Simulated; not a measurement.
# Charge state −1 of H_i (bond centre, by Cl) in K2SnCl6 (P2_1/c)

How does the lattice of K2SnCl6 (P2_1/c) respond to H_i (bond centre, by Cl) at charge −1, and which states lie at the filling edge? The model is a cell of 54 host atoms with 1 H put in.

Method: plane-wave PAW DFT, PBEsol; relaxation and single points of a defect supercell at fixed charge in a uniform background.

### 1. The starting structure

The cell holds 55 atoms: 12 K, 6 Sn, 36 Cl and 1 H. Its edges and angles: a = 15.861 Å, b = 10.129 Å, c = 12.111 Å, α = 66.5°, β = 120.6°, γ = 106.8°. It derives from K2SnCl6 (space group P2_1/c). Nearest the centre at fractional (0.363, 0.635, 0.120): H55 at 0.00 Å, Sn17 at 1.21 Å, Cl44 at 1.24 Å, Cl47 at 2.70 Å, Cl41 at 2.71 Å, Cl22 at 2.76 Å, Cl19 at 2.77 Å, K4 at 3.45 Å. The cell carries charge −1.

The host's dielectric constants go in as inputs: 2.87 for the electrons alone, principal values (5.71, 6.14, 6.27) with the ions, from a response run on this crystal (DFPT, PBEsol) at that run's own cell.

The cell's shortest repeat is 10.1 Å.

### 2. Relaxation, PBEsol

Each atom starts 0.05 Å or so off its site in a random direction. Forces are taken at one point at (¼, ¼, ¼). The cell holds 1 electron more than the neutral one, with a uniform background that keeps it neutral on the whole.

File qm1.relax/input.yaml:

```yaml
crystal:
  lattice:
    - [14.09296941, 7.27671079, 0.02961497]
    - [-7.0464847, 7.27671079, -0.01480748]
    - [-6.96944623, 0.0, 9.90513841]
  atoms:
    - { symbol: K, position: [0.05718115, 0.38136179, 0.7491195] }
    - { symbol: K, position: [0.39051448, 0.04802845, 0.7491195] }
    - { symbol: K, position: [0.72384781, 0.71469512, 0.7491195] }
    - { symbol: K, position: [0.27615219, 0.28530488, 0.2508805] }
    - { symbol: K, position: [0.60948552, 0.95197155, 0.2508805] }
    - { symbol: K, position: [0.94281885, 0.61863821, 0.2508805] }
    - { symbol: K, position: [0.26481919, 0.79663787, 0.2491195] }
    - { symbol: K, position: [0.59815252, 0.46330454, 0.2491195] }
    - { symbol: K, position: [0.93148586, 0.12997121, 0.2491195] }
    - { symbol: K, position: [0.06851414, 0.87002879, 0.7508805] }
    - { symbol: K, position: [0.40184748, 0.53669546, 0.7508805] }
    - { symbol: K, position: [0.73518081, 0.20336213, 0.7508805] }
    - { symbol: Sn, position: [0.16666667, 0.33333333, 0.5] }
    - { symbol: Sn, position: [0.5, 0.0, 0.5] }
    - { symbol: Sn, position: [0.83333333, 0.66666667, 0.5] }
    - { symbol: Sn, position: [0.0, 0.0, 0.0] }
    - { symbol: Sn, position: [0.33333333, 0.66666667, 0.0] }
    - { symbol: Sn, position: [0.66666667, 0.33333333, 0.0] }
    - { symbol: Cl, position: [0.16615857, 0.55672598, 0.96869942] }
    - { symbol: Cl, position: [0.4994919, 0.22339265, 0.96869942] }
    - { symbol: Cl, position: [0.83282523, 0.89005931, 0.96869942] }
    - { symbol: Cl, position: [0.29228146, 0.90087267, 0.96415907] }
    - { symbol: Cl, position: [0.62561479, 0.56753934, 0.96415907] }
    - { symbol: Cl, position: [0.95894813, 0.23420601, 0.96415907] }
    - { symbol: Cl, position: [0.18423554, 0.59287992, 0.46869942] }
    - { symbol: Cl, position: [0.51756887, 0.25954658, 0.46869942] }
    - { symbol: Cl, position: [0.8509022, 0.92621325, 0.46869942] }
    - { symbol: Cl, position: [0.1490978, 0.07378675, 0.53130058] }
    - { symbol: Cl, position: [0.48243113, 0.74045342, 0.53130058] }
    - { symbol: Cl, position: [0.81576446, 0.40712008, 0.53130058] }
    - { symbol: Cl, position: [0.3301787, 0.97666716, 0.46415907] }
    - { symbol: Cl, position: [0.66351204, 0.64333383, 0.46415907] }
    - { symbol: Cl, position: [0.99684537, 0.3100005, 0.46415907] }
    - { symbol: Cl, position: [0.00315463, 0.6899995, 0.53584093] }
    - { symbol: Cl, position: [0.33648796, 0.35666617, 0.53584093] }
    - { symbol: Cl, position: [0.6698213, 0.02333284, 0.53584093] }
    - { symbol: Cl, position: [0.27771321, 0.72975885, 0.75807086] }
    - { symbol: Cl, position: [0.61104654, 0.39642552, 0.75807086] }
    - { symbol: Cl, position: [0.94437988, 0.06309219, 0.75807086] }
    - { symbol: Cl, position: [0.04105187, 0.76579399, 0.03584093] }
    - { symbol: Cl, position: [0.37438521, 0.43246066, 0.03584093] }
    - { symbol: Cl, position: [0.70771854, 0.09912733, 0.03584093] }
    - { symbol: Cl, position: [0.05562012, 0.93690781, 0.24192914] }
    - { symbol: Cl, position: [0.38895346, 0.60357448, 0.24192914] }
    - { symbol: Cl, position: [0.72228679, 0.27024115, 0.24192914] }
    - { symbol: Cl, position: [0.16717477, 0.10994069, 0.03130058] }
    - { symbol: Cl, position: [0.5005081, 0.77660735, 0.03130058] }
    - { symbol: Cl, position: [0.83384143, 0.44327402, 0.03130058] }
    - { symbol: Cl, position: [0.22726817, 0.2802039, 0.74192914] }
    - { symbol: Cl, position: [0.5606015, 0.94687056, 0.74192914] }
    - { symbol: Cl, position: [0.89393483, 0.61353723, 0.74192914] }
    - { symbol: Cl, position: [0.10606517, 0.38646277, 0.25807086] }
    - { symbol: Cl, position: [0.4393985, 0.05312944, 0.25807086] }
    - { symbol: Cl, position: [0.77273183, 0.7197961, 0.25807086] }
    - { symbol: H, position: [0.363258, 0.634954, 0.120271] }
  host:
    repeats: [1, 1, 1]
    atoms:
      - { symbol: K, position: [0.05718115, 0.38136179, 0.7491195] }
      - { symbol: K, position: [0.39051448, 0.04802845, 0.7491195] }
      # ... 52 more atoms of the perfect host
total_charge: -1
basis:
  ecutwfc: 420
  xc_grid: 2
hamiltonian:
  xc: pbesol
kpoints:
  mp_grid: { grid: [1, 1, 1], shift: [0.25, 0.25, 0.25] }
scf:
  occupations: { method: fixed }
  max_iter: 80
output:
  forces: true
  charged_corrections:
    epsilon: 2.87
    static_epsilon: [[6.18, 0.0, -0.06], [0.0, 5.71, 0.0], [-0.06, 0.0, 6.23]]
    defect_position: [0.363258, 0.634954, 0.120271]
relax:
  f_tol: 0.02
  max_steps: 80
  random_displacement: { amplitude: 0.05, seed: 2942 }
checkpoint:
  write: "../qm1.relax.run"
  compress: false
  write_wavefunctions: true
  write_every: 100000
```

Launch:

```bash
dft run input.yaml --threads 4 --pin off --max-ram 7536MiB --backend cpu --events-out ev --progress --plain --runs-dir out
```

Numbers of over 12 decimals in the logs are rounded to 6 here.

The program printed:

```text
[... repeated set-up lines and file paths are left out, and long positions are rounded to six places ...]
Engine: dft, aarch64-unknown-linux-gnu
Pseudopotentials: kind: paw
Pseudopotential: K, paw, valence charge 9, recommended cutoff 420 eV (normal), K.paw
Pseudopotential: Sn, paw, valence charge 14, recommended cutoff 420 eV (normal), Sn.paw
Pseudopotential: Cl, paw, valence charge 7, recommended cutoff 420 eV (normal), Cl.paw
Pseudopotential: H, paw, valence charge 1, recommended cutoff 420 eV (normal), H.paw
Functional definition: PBEsol
  exchange = pbesol_x
  correlation = pbesol_c
Crystal: 55 atoms, lattice volume = 1525.918 Å³
Basis set: ecut = 420 eV, 29843 PW (Γ), exchange–correlation on 216×144×162 points (8 copies of the dense FFT grid, shifted against one another)
Bands: 278, of which v1, the nominal top of the filled ones, is band 223 counted from 1 (222 counted from 0)
Symmetry: 1 space group operations
k-points: 1
Non-local potential: K, projectors of the file, l = 0: 3, l = 1: 2, l = 2: 2
Non-local potential: Sn, projectors of the file, l = 0: 2, l = 1: 2, l = 2: 2, l = 3: 2
Non-local potential: Cl, projectors of the file, l = 0: 2, l = 1: 2, l = 2: 2
Non-local potential: H, projectors of the file, l = 0: 2, l = 1: 1
PAW form: soft (Blöchl's): semilocal exchange-correlation on the pseudo side does not see the compensation charge
PAW frozen core: K, regenerated for the run's functional, and the local potential with it (the file was generated under x = pbe(κ = 0.804, μ = 0.219515), c = pbe(β = 0.066725))
PAW frozen core: Sn, regenerated for the run's functional, and the local potential with it (the file was generated under x = pbe(κ = 0.804, μ = 0.219515), c = pbe(β = 0.066725))
PAW frozen core: Cl, regenerated for the run's functional, and the local potential with it (the file was generated under x = pbe(κ = 0.804, μ = 0.219515), c = pbe(β = 0.066725))
PAW one-centre angular grid: K, 110 points (default); XC on 64 Gauss nodes
PAW one-centre angular grid: Sn, 590 points (default); XC on 64 Gauss nodes
PAW one-centre angular grid: Cl, 110 points (default); XC on 64 Gauss nodes
PAW one-centre angular grid: H, 110 points (default); XC on 64 Gauss nodes
Initial density: superposition of atomic densities (neutral atoms scaled as one to the charged cell's electrons: chi_scale 0, normalization atom), corrected by the library's trained network
Initial wavefunctions: pseudopotential atomic-orbital guess
Functional: x = pbesol(κ = 0.804, μ = 0.123457), c = pbesol(β = 0.046)
SCF iter   1: F=—  HF=-92163.681225 eV  |F-HF|=—  |Δ(HF+E_count)|=         —  Δρ=8.49e-3  dr2=3.08e0  ethr=1.77e-3  ⟨swp⟩=4.0  Hψ=1038  notcnv=0  defer=53
preconditioner: auto → Resta (q_TF=auto, 2.223 Å⁻¹)  ε∞=2.9  [insulator: Δε(μ)=1.008 eV  Ē_g=13.005 eV  n_scr=288 (ndim 8)  ℏωp=18.1 eV  f_vac=0.071  ε∞_Penn≈2.9]
SCF iter   2: F=—  HF=-92162.889331 eV  |F-HF|=—  |Δ(HF+E_count)|=   7.92e-1  Δρ=3.99e-3  dr2=4.03e-1  ethr=6.91e-4  ⟨swp⟩=3.0  Hψ=512  notcnv=0  defer=53
SCF iter   3: F=—  HF=-92162.852686 eV  |F-HF|=—  |Δ(HF+E_count)|=   3.66e-2  Δρ=2.41e-3  dr2=3.59e-1  ethr=9.03e-5  ⟨swp⟩=3.0  Hψ=512  notcnv=0  defer=53
SCF iter   4: F=—  HF=-92162.937825 eV  |F-HF|=—  |Δ(HF+E_count)|=   8.51e-2  Δρ=9.43e-3  dr2=7.00e0  ethr=8.05e-5  ⟨swp⟩=2.0  Hψ=339  notcnv=0  defer=53  recentre
SCF iter   5: F=—  HF=-92162.806024 eV  |F-HF|=—  |Δ(HF+E_count)|=   1.32e-1  Δρ=1.25e-3  dr2=6.35e-2  ethr=8.05e-5  ⟨swp⟩=1.0  Hψ=298  notcnv=0  defer=50
SCF iter   6: F=—  HF=-92162.807611 eV  |F-HF|=—  |Δ(HF+E_count)|=   1.59e-3  Δρ=9.24e-4  dr2=7.24e-2  ethr=1.42e-5  ⟨swp⟩=2.0  Hψ=411  notcnv=0  defer=53
SCF iter   7: F=—  HF=-92162.805154 eV  |F-HF|=—  |Δ(HF+E_count)|=   2.46e-3  Δρ=6.86e-4  dr2=4.06e-2  ethr=1.42e-5  ⟨swp⟩=1.0  Hψ=228  notcnv=0  defer=50
SCF iter   8: F=—  HF=-92162.804178 eV  |F-HF|=—  |Δ(HF+E_count)|=   9.75e-4  Δρ=5.24e-4  dr2=2.31e-2  ethr=9.10e-6  ⟨swp⟩=1.0  Hψ=228  notcnv=0  defer=50
SCF iter   9: F=—  HF=-92162.803573 eV  |F-HF|=—  |Δ(HF+E_count)|=   6.06e-4  Δρ=4.38e-4  dr2=1.64e-2  ethr=5.18e-6  ⟨swp⟩=1.0  Hψ=228  notcnv=0  defer=50
SCF iter  10: F=—  HF=-92162.803148 eV  |F-HF|=—  |Δ(HF+E_count)|=   4.25e-4  Δρ=4.01e-4  dr2=1.36e-2  ethr=3.68e-6  ⟨swp⟩=1.0  Hψ=228  notcnv=0  defer=50
SCF iter  11: F=—  HF=-92162.802591 eV  |F-HF|=—  |Δ(HF+E_count)|=   5.57e-4  Δρ=3.40e-4  dr2=1.01e-2  ethr=3.06e-6  ⟨swp⟩=1.0  Hψ=228  notcnv=0  defer=50
SCF iter  12: F=—  HF=-92162.801956 eV  |F-HF|=—  |Δ(HF+E_count)|=   6.35e-4  Δρ=2.16e-4  dr2=4.19e-3  ethr=2.26e-6  ⟨swp⟩=2.0  Hψ=229  notcnv=0  defer=50
SCF iter  13: F=—  HF=-92162.802650 eV  |F-HF|=—  |Δ(HF+E_count)|=   6.94e-4  Δρ=6.73e-5  dr2=2.88e-4  ethr=9.40e-7  ⟨swp⟩=2.0  Hψ=378  notcnv=0  defer=50
SCF iter  14: F=—  HF=-92162.802640 eV  |F-HF|=—  |Δ(HF+E_count)|=   9.33e-6  Δρ=4.07e-5  dr2=1.33e-4  ethr=6.45e-8  ⟨swp⟩=2.0  Hψ=408  notcnv=0  defer=50
SCF iter  15: F=—  HF=-92162.802630 eV  |F-HF|=—  |Δ(HF+E_count)|=   1.07e-5  Δρ=1.59e-5  dr2=2.14e-5  ethr=2.98e-8  ⟨swp⟩=1.0  Hψ=228  notcnv=0  defer=50
SCF iter  16: F=-92162.802628 eV  HF=-92162.802628 eV  |F-HF|=9.30e-8  |Δ(HF+E_count)|=   1.80e-6  Δρ=2.07e-6  dr2=1.75e-7  ethr=2.24e-9  ⟨swp⟩=4.0  Hψ=819  notcnv=0
SCF 1 converged in 16 iterations: F = -92162.802628 eV  dr2 = 1.75e-7
  greatest PAW one-centre occupation: 0.996 electrons in one spin orbital (limit 2), on the Sn atom at site 16 (counted from 0), in its partial waves of l = 2
relax step   1: F+E_penalty+E_count = -92162.80262768 eV  Δ(F+E_penalty+E_count) = +0.000e0 eV  max|allowed force component| = 2.337e1 eV/Å  Δτ_max = 0.0000 Å  (16 SCF iters, dr2 threshold 1.00e-5 eV, accepted)
[... the SCF cycles and remarks between the steps are left out from here to the last step ...]
relax step   2: F+E_penalty+E_count = -92167.97449906 eV  Δ(F+E_penalty+E_count) = -5.172e0 eV  max|allowed force component| = 6.197e0 eV/Å  Δτ_max = 0.1947 Å  (6 SCF iters, dr2 threshold 1.00e-4 eV, accepted)
relax step   3: F+E_penalty+E_count = -92169.46228337 eV  Δ(F+E_penalty+E_count) = -1.488e0 eV  max|allowed force component| = 1.504e0 eV/Å  Δτ_max = 0.1946 Å  (5 SCF iters, dr2 threshold 1.00e-4 eV, accepted)
relax step   4: F+E_penalty+E_count = -92169.90683700 eV  Δ(F+E_penalty+E_count) = -4.446e-1 eV  max|allowed force component| = 6.783e-1 eV/Å  Δτ_max = 0.1946 Å  (5 SCF iters, dr2 threshold 1.00e-4 eV, accepted)
relax step   5: F+E_penalty+E_count = -92170.03428473 eV  Δ(F+E_penalty+E_count) = -1.274e-1 eV  max|allowed force component| = 4.509e-1 eV/Å  Δτ_max = 0.1941 Å  (5 SCF iters, dr2 threshold 2.88e-5 eV, accepted)
relax step   6: F+E_penalty+E_count = -92170.03945473 eV  Δ(F+E_penalty+E_count) = -5.170e-3 eV  max|allowed force component| = 3.516e-1 eV/Å  Δτ_max = 0.1585 Å  (5 SCF iters, dr2 threshold 4.13e-5 eV, accepted)
relax step   7: F+E_penalty+E_count = -92170.08569229 eV  Δ(F+E_penalty+E_count) = -4.624e-2 eV  max|allowed force component| = 3.938e-1 eV/Å  Δτ_max = 0.1203 Å  (4 SCF iters, dr2 threshold 5.46e-5 eV, accepted)
relax step   8: F+E_penalty+E_count = -92170.10055741 eV  Δ(F+E_penalty+E_count) = -1.487e-2 eV  max|allowed force component| = 3.421e-1 eV/Å  Δτ_max = 0.0643 Å  (4 SCF iters, dr2 threshold 9.43e-5 eV, accepted)
relax step   9: F+E_penalty+E_count = -92170.11596095 eV  Δ(F+E_penalty+E_count) = -1.540e-2 eV  max|allowed force component| = 2.263e-1 eV/Å  Δτ_max = 0.1336 Å  (5 SCF iters, dr2 threshold 8.83e-5 eV, accepted)
relax step  10: F+E_penalty+E_count = -92170.12306069 eV  Δ(F+E_penalty+E_count) = -7.100e-3 eV  max|allowed force component| = 1.300e-1 eV/Å  Δτ_max = 0.0235 Å  (4 SCF iters, dr2 threshold 2.24e-5 eV, accepted)
relax step  11: F+E_penalty+E_count = -92170.12396548 eV  Δ(F+E_penalty+E_count) = -9.048e-4 eV  max|allowed force component| = 6.688e-2 eV/Å  Δτ_max = 0.0453 Å  (5 SCF iters, dr2 threshold 5.58e-6 eV, accepted)
relax step  12: F+E_penalty+E_count = -92170.12789630 eV  Δ(F+E_penalty+E_count) = -3.931e-3 eV  max|allowed force component| = 1.652e-2 eV/Å  Δτ_max = 0.0416 Å  (6 SCF iters, dr2 threshold 1.18e-6 eV, accepted)
relax step  13: F+E_penalty+E_count = -92170.12789640 eV  Δ(F+E_penalty+E_count) = -9.539e-8 eV  max|allowed force component| = 1.653e-2 eV/Å  Δτ_max = 0.0000 Å  (2 SCF iters, accepted)
SCF iter   1: F=—  HF=-92170.128543 eV  |F-HF|=—  |Δ(HF+E_count)|=         —  Δρ=4.25e-4  dr2=4.25e-3  ethr=9.77e-6  ⟨swp⟩=5.0  Hψ=563  notcnv=0  defer=53
SCF iter   2: F=—  HF=-92170.127264 eV  |F-HF|=—  |Δ(HF+E_count)|=   1.28e-3  Δρ=1.54e-4  dr2=4.87e-4  ethr=9.53e-7  ⟨swp⟩=2.0  Hψ=443  notcnv=0  defer=53
SCF iter   3: F=—  HF=-92170.127112 eV  |F-HF|=—  |Δ(HF+E_count)|=   1.52e-4  Δρ=4.87e-5  dr2=3.48e-5  ethr=1.09e-7  ⟨swp⟩=2.0  Hψ=373  notcnv=0  defer=50
SCF iter   4: F=—  HF=-92170.128505 eV  |F-HF|=—  |Δ(HF+E_count)|=   1.39e-3  Δρ=1.03e-5  dr2=2.74e-6  ethr=7.81e-9  ⟨swp⟩=2.0  Hψ=447  notcnv=0  defer=50
SCF iter   5: F=—  HF=-92170.128505 eV  |F-HF|=—  |Δ(HF+E_count)|=   2.19e-8  Δρ=3.74e-6  dr2=2.11e-7  ethr=6.14e-10  ⟨swp⟩=2.0  Hψ=414  notcnv=0  defer=50
SCF iter   6: F=-92170.128505 eV  HF=-92170.128505 eV  |F-HF|=2.82e-9  |Δ(HF+E_count)|=   2.32e-7  Δρ=9.23e-7  dr2=1.93e-8  ethr=2.24e-11  ⟨swp⟩=5.0  Hψ=838  notcnv=0
SCF 14 converged in 6 iterations: F = -92170.128505 eV  dr2 = 1.93e-8
relax step  14: F+E_penalty+E_count = -92170.12850539 eV  Δ(F+E_penalty+E_count) = -6.090e-4 eV  max|allowed force component| = 8.088e-3 eV/Å  Δτ_max = 0.0175 Å  (6 SCF iters, accepted)
NSCF: frozen V_eff on 1 k-points
the band table was solved once a step of the walk had ended and its energy, with any forces and stress, was formed, with the checks that follow a solve (1412 applications of the Hamiltonian). They found nothing against the state; [...]
SCF converged after 6 iterations
Free energy (F): -92170.128505 eV
Harris-Foulkes:  -92170.128505 eV  (|F-HF|=2.82e-9)
Internal energy: -92170.128505 eV  (E = F + TS)
E sigma→0 (E₀):  -92170.128505 eV
Fermi energy:    3.464312 eV
--- Per-component energies (eV) ---
  E_band       = -3151.484345
  E_kinetic    = 9986.254670
  E_local      = -26083.274366  (includes V_loc(G=0)·N_el)
  E_nonlocal   = 1036.530407
  E_hartree    = 10635.902115
  E_xc         = -7696.052759
  E_vxc        = -6922.343231  (∫ρ·V_xc dr)
  E_paw        = -56674.034306  (= ΣΔE_a)
  E_vpaw       = -2440.458192  (= ΣTr[D̂ρ^β])
  E_aug_tail   = 0.002331  (compensation charges beyond the density's cutoff)
  E_ewald      = -23381.283813
  E_core_change = 5.827216  (= ΣΔE_core)
  E_smearing   = -0.000000  (= −TS)
  E_closure    = -0.000000  (closes the sum)
  E_deformation_potential = -10.076242  (in the stress; not in F)
  Σ components = -92170.128505   (vs F -92170.128505, Δ=0.00e0)
--- Forces (eV/Å), atoms counted from 1 ---
  atom   1  K     -0.00053698    -0.00041778    -0.00086536
  atom   2  K     -0.00092428     0.00020072     0.00030984
  [... 1 atom left out ...]
  atom   4  K     -0.00013071    -0.00016035     0.00217247
  [... 2 atoms left out ...]
  atom   7  K     -0.00410716     0.00043464     0.00046723
  [... 9 atoms left out ...]
  atom  17  Sn     0.00092184    -0.00296140     0.00155051
  [... 1 atom left out ...]
  atom  19  Cl     0.00004976    -0.00098411    -0.00128641
  [... 2 atoms left out ...]
  atom  22  Cl    -0.00348493     0.00268215     0.00018711
  [... 14 atoms left out ...]
  atom  37  Cl    -0.00103973     0.00003606    -0.00294020
  [... 3 atoms left out ...]
  atom  41  Cl     0.00167945    -0.00314963    -0.00044114
  [... 2 atoms left out ...]
  atom  44  Cl    -0.00179532     0.00054163    -0.00036971
  [... 2 atoms left out ...]
  atom  47  Cl     0.00131545     0.00293586     0.00168114
  [... 7 atoms left out ...]
  atom  55  H      0.00493181     0.00224257     0.00035865
  max |Σ_I F_I| component: 3.87e-5 eV/Å
--- Charged-cell corrections in eV (Makov–Payne, q = -1.000 e, ε = [[6.180, 0.000, -0.060], [0.000, 5.710, 0.000], [-0.060, 0.000, 6.230]]) ---
  F (periodic)     = -92170.128505  (uncorrected; the corrections below are reported, never added to it)
  E_corr1          = +0.288412  (monopole, q²α_M/2ε̄L, of the cell on which ε is isotropic)
  F Makov-Payne    = -92169.840093  (F + E_corr1; no measured alignment; for a localised charge, not one spread in a band: unchecked)
  no potential alignment in this run, which stands beside a crystal: run the host's input off dft write-host-input, and read the two finished runs by dft place-levels (neither reads a slab, a wire or a sheet, whose cell leaves a vacuum)
--- Band table (eV) ---
  k-point 0: bands = ["-25.7574", "-25.7353", "-25.7076", "-25.7018", [... 270 left out ...] "10.2467", "10.2849", "10.3204", "10.3659"]
--- Relaxed structure (14 steps of the walk, 14 accepted, 0 SCFs on fresh bases) ---
  F+E_penalty+E_count = -92170.12850539 eV   max|allowed force component| = 8.088e-3 eV/Å
  atoms:
    - { symbol: K, position: [0.053968, 0.388582, 0.754086] }
    - { symbol: K, position: [0.384070, 0.028088, 0.758602] }
    [... 1 atom left out ...]
    - { symbol: K, position: [0.277283, 0.295845, 0.233031] }
    [... 2 atoms left out ...]
    - { symbol: K, position: [0.258959, 0.807365, 0.238087] }
    [... 9 atoms left out ...]
    - { symbol: Sn, position: [0.332390, 0.663632, -0.001537] }
    [... 1 atom left out ...]
    - { symbol: Cl, position: [0.149270, 0.545377, 0.966097] }
    [... 2 atoms left out ...]
    - { symbol: Cl, position: [0.288178, 0.920114, 0.956313] }
    [... 14 atoms left out ...]
    - { symbol: Cl, position: [0.267782, 0.722177, 0.752892] }
    [... 3 atoms left out ...]
    - { symbol: Cl, position: [0.375886, 0.406637, 0.034151] }
    [... 2 atoms left out ...]
    - { symbol: Cl, position: [0.400058, 0.576165, 0.337122] }
    [... 2 atoms left out ...]
    - { symbol: Cl, position: [0.511473, 0.785202, 0.015959] }
    [... 7 atoms left out ...]
    - { symbol: H, position: [0.380977, 0.616603, 0.202159] }
```

It took 2.9 min on 4 threads of Arm Neoverse V2, shared host; peak memory 2.7 GiB; 11 min of CPU time.

Step by step:

| step | energy less that of the first step (eV) | largest force component (eV/Å) |
| --- | --- | --- |
| 1 | 0.0000 | 23.3665 |
| 2 | -5.1719 | 6.1967 |
| 3 | -6.6597 | 1.5044 |
| 4 | -7.1042 | 0.6783 |
| 5 | -7.2317 | 0.4509 |
| 6 | -7.2368 | 0.3516 |
| 7 | -7.2831 | 0.3938 |
| 8 | -7.2979 | 0.3421 |
| 9 | -7.3133 | 0.2263 |
| 10 | -7.3204 | 0.1300 |
| 11 | -7.3213 | 0.0669 |
| 12 | -7.3253 | 0.0165 |
| 13 | -7.3253 | 0.0165 |
| 14 | -7.3259 | 0.0081 |

The atoms that moved most (Å, from the sites as typed, ahead of the random displacement, the mean shift of all atoms taken out):

| atom | dx | dy | dz | length |
| --- | --- | --- | --- | --- |
| Cl44 | -0.311 | -0.122 | 0.945 | 1.002 |
| H55 | -0.189 | -0.008 | 0.813 | 0.835 |
| Cl29 | -0.128 | 0.086 | 0.344 | 0.377 |
| Cl50 | -0.181 | 0.283 | -0.060 | 0.341 |
| Cl35 | -0.053 | -0.134 | 0.284 | 0.319 |
| K8 | 0.045 | 0.067 | -0.280 | 0.291 |
| Cl47 | 0.204 | 0.139 | -0.151 | 0.289 |
| Cl41 | 0.218 | -0.180 | -0.015 | 0.283 |

The largest force component ends at 0.0081 eV/Å, within the tolerance of 0.02 eV/Å. The energy fell by 7.33 eV, counted from the randomly displaced start.

Neighbours of H55 at the end:

| atom | distance (Å) |
| --- | --- |
| Cl44 | 1.401 |
| Sn17 | 2.060 |
| K4 | 3.158 |
| Cl22 | 3.364 |
| K7 | 3.370 |
| Cl19 | 3.407 |
| Cl41 | 3.444 |
| Cl47 | 3.454 |

(Continued in part 2 of 2.)

[Logs are printed without paths, hosts, clocks, repeated set-up lines and the standing remarks that a program may print on its own settings, such as how far it seeks lower states.]

[Hosts, paths, dates, database ids (printed as entryN), source tags and the programs' standing remarks are cut or masked in the printed files.]

[A defect's name tells the site on which it was built; relaxed atoms can leave that site.]

[For some hosts the program warned that the k-mesh of the response run may be too coarse for force constants and the static dielectric constant; such warnings are not shown here.]
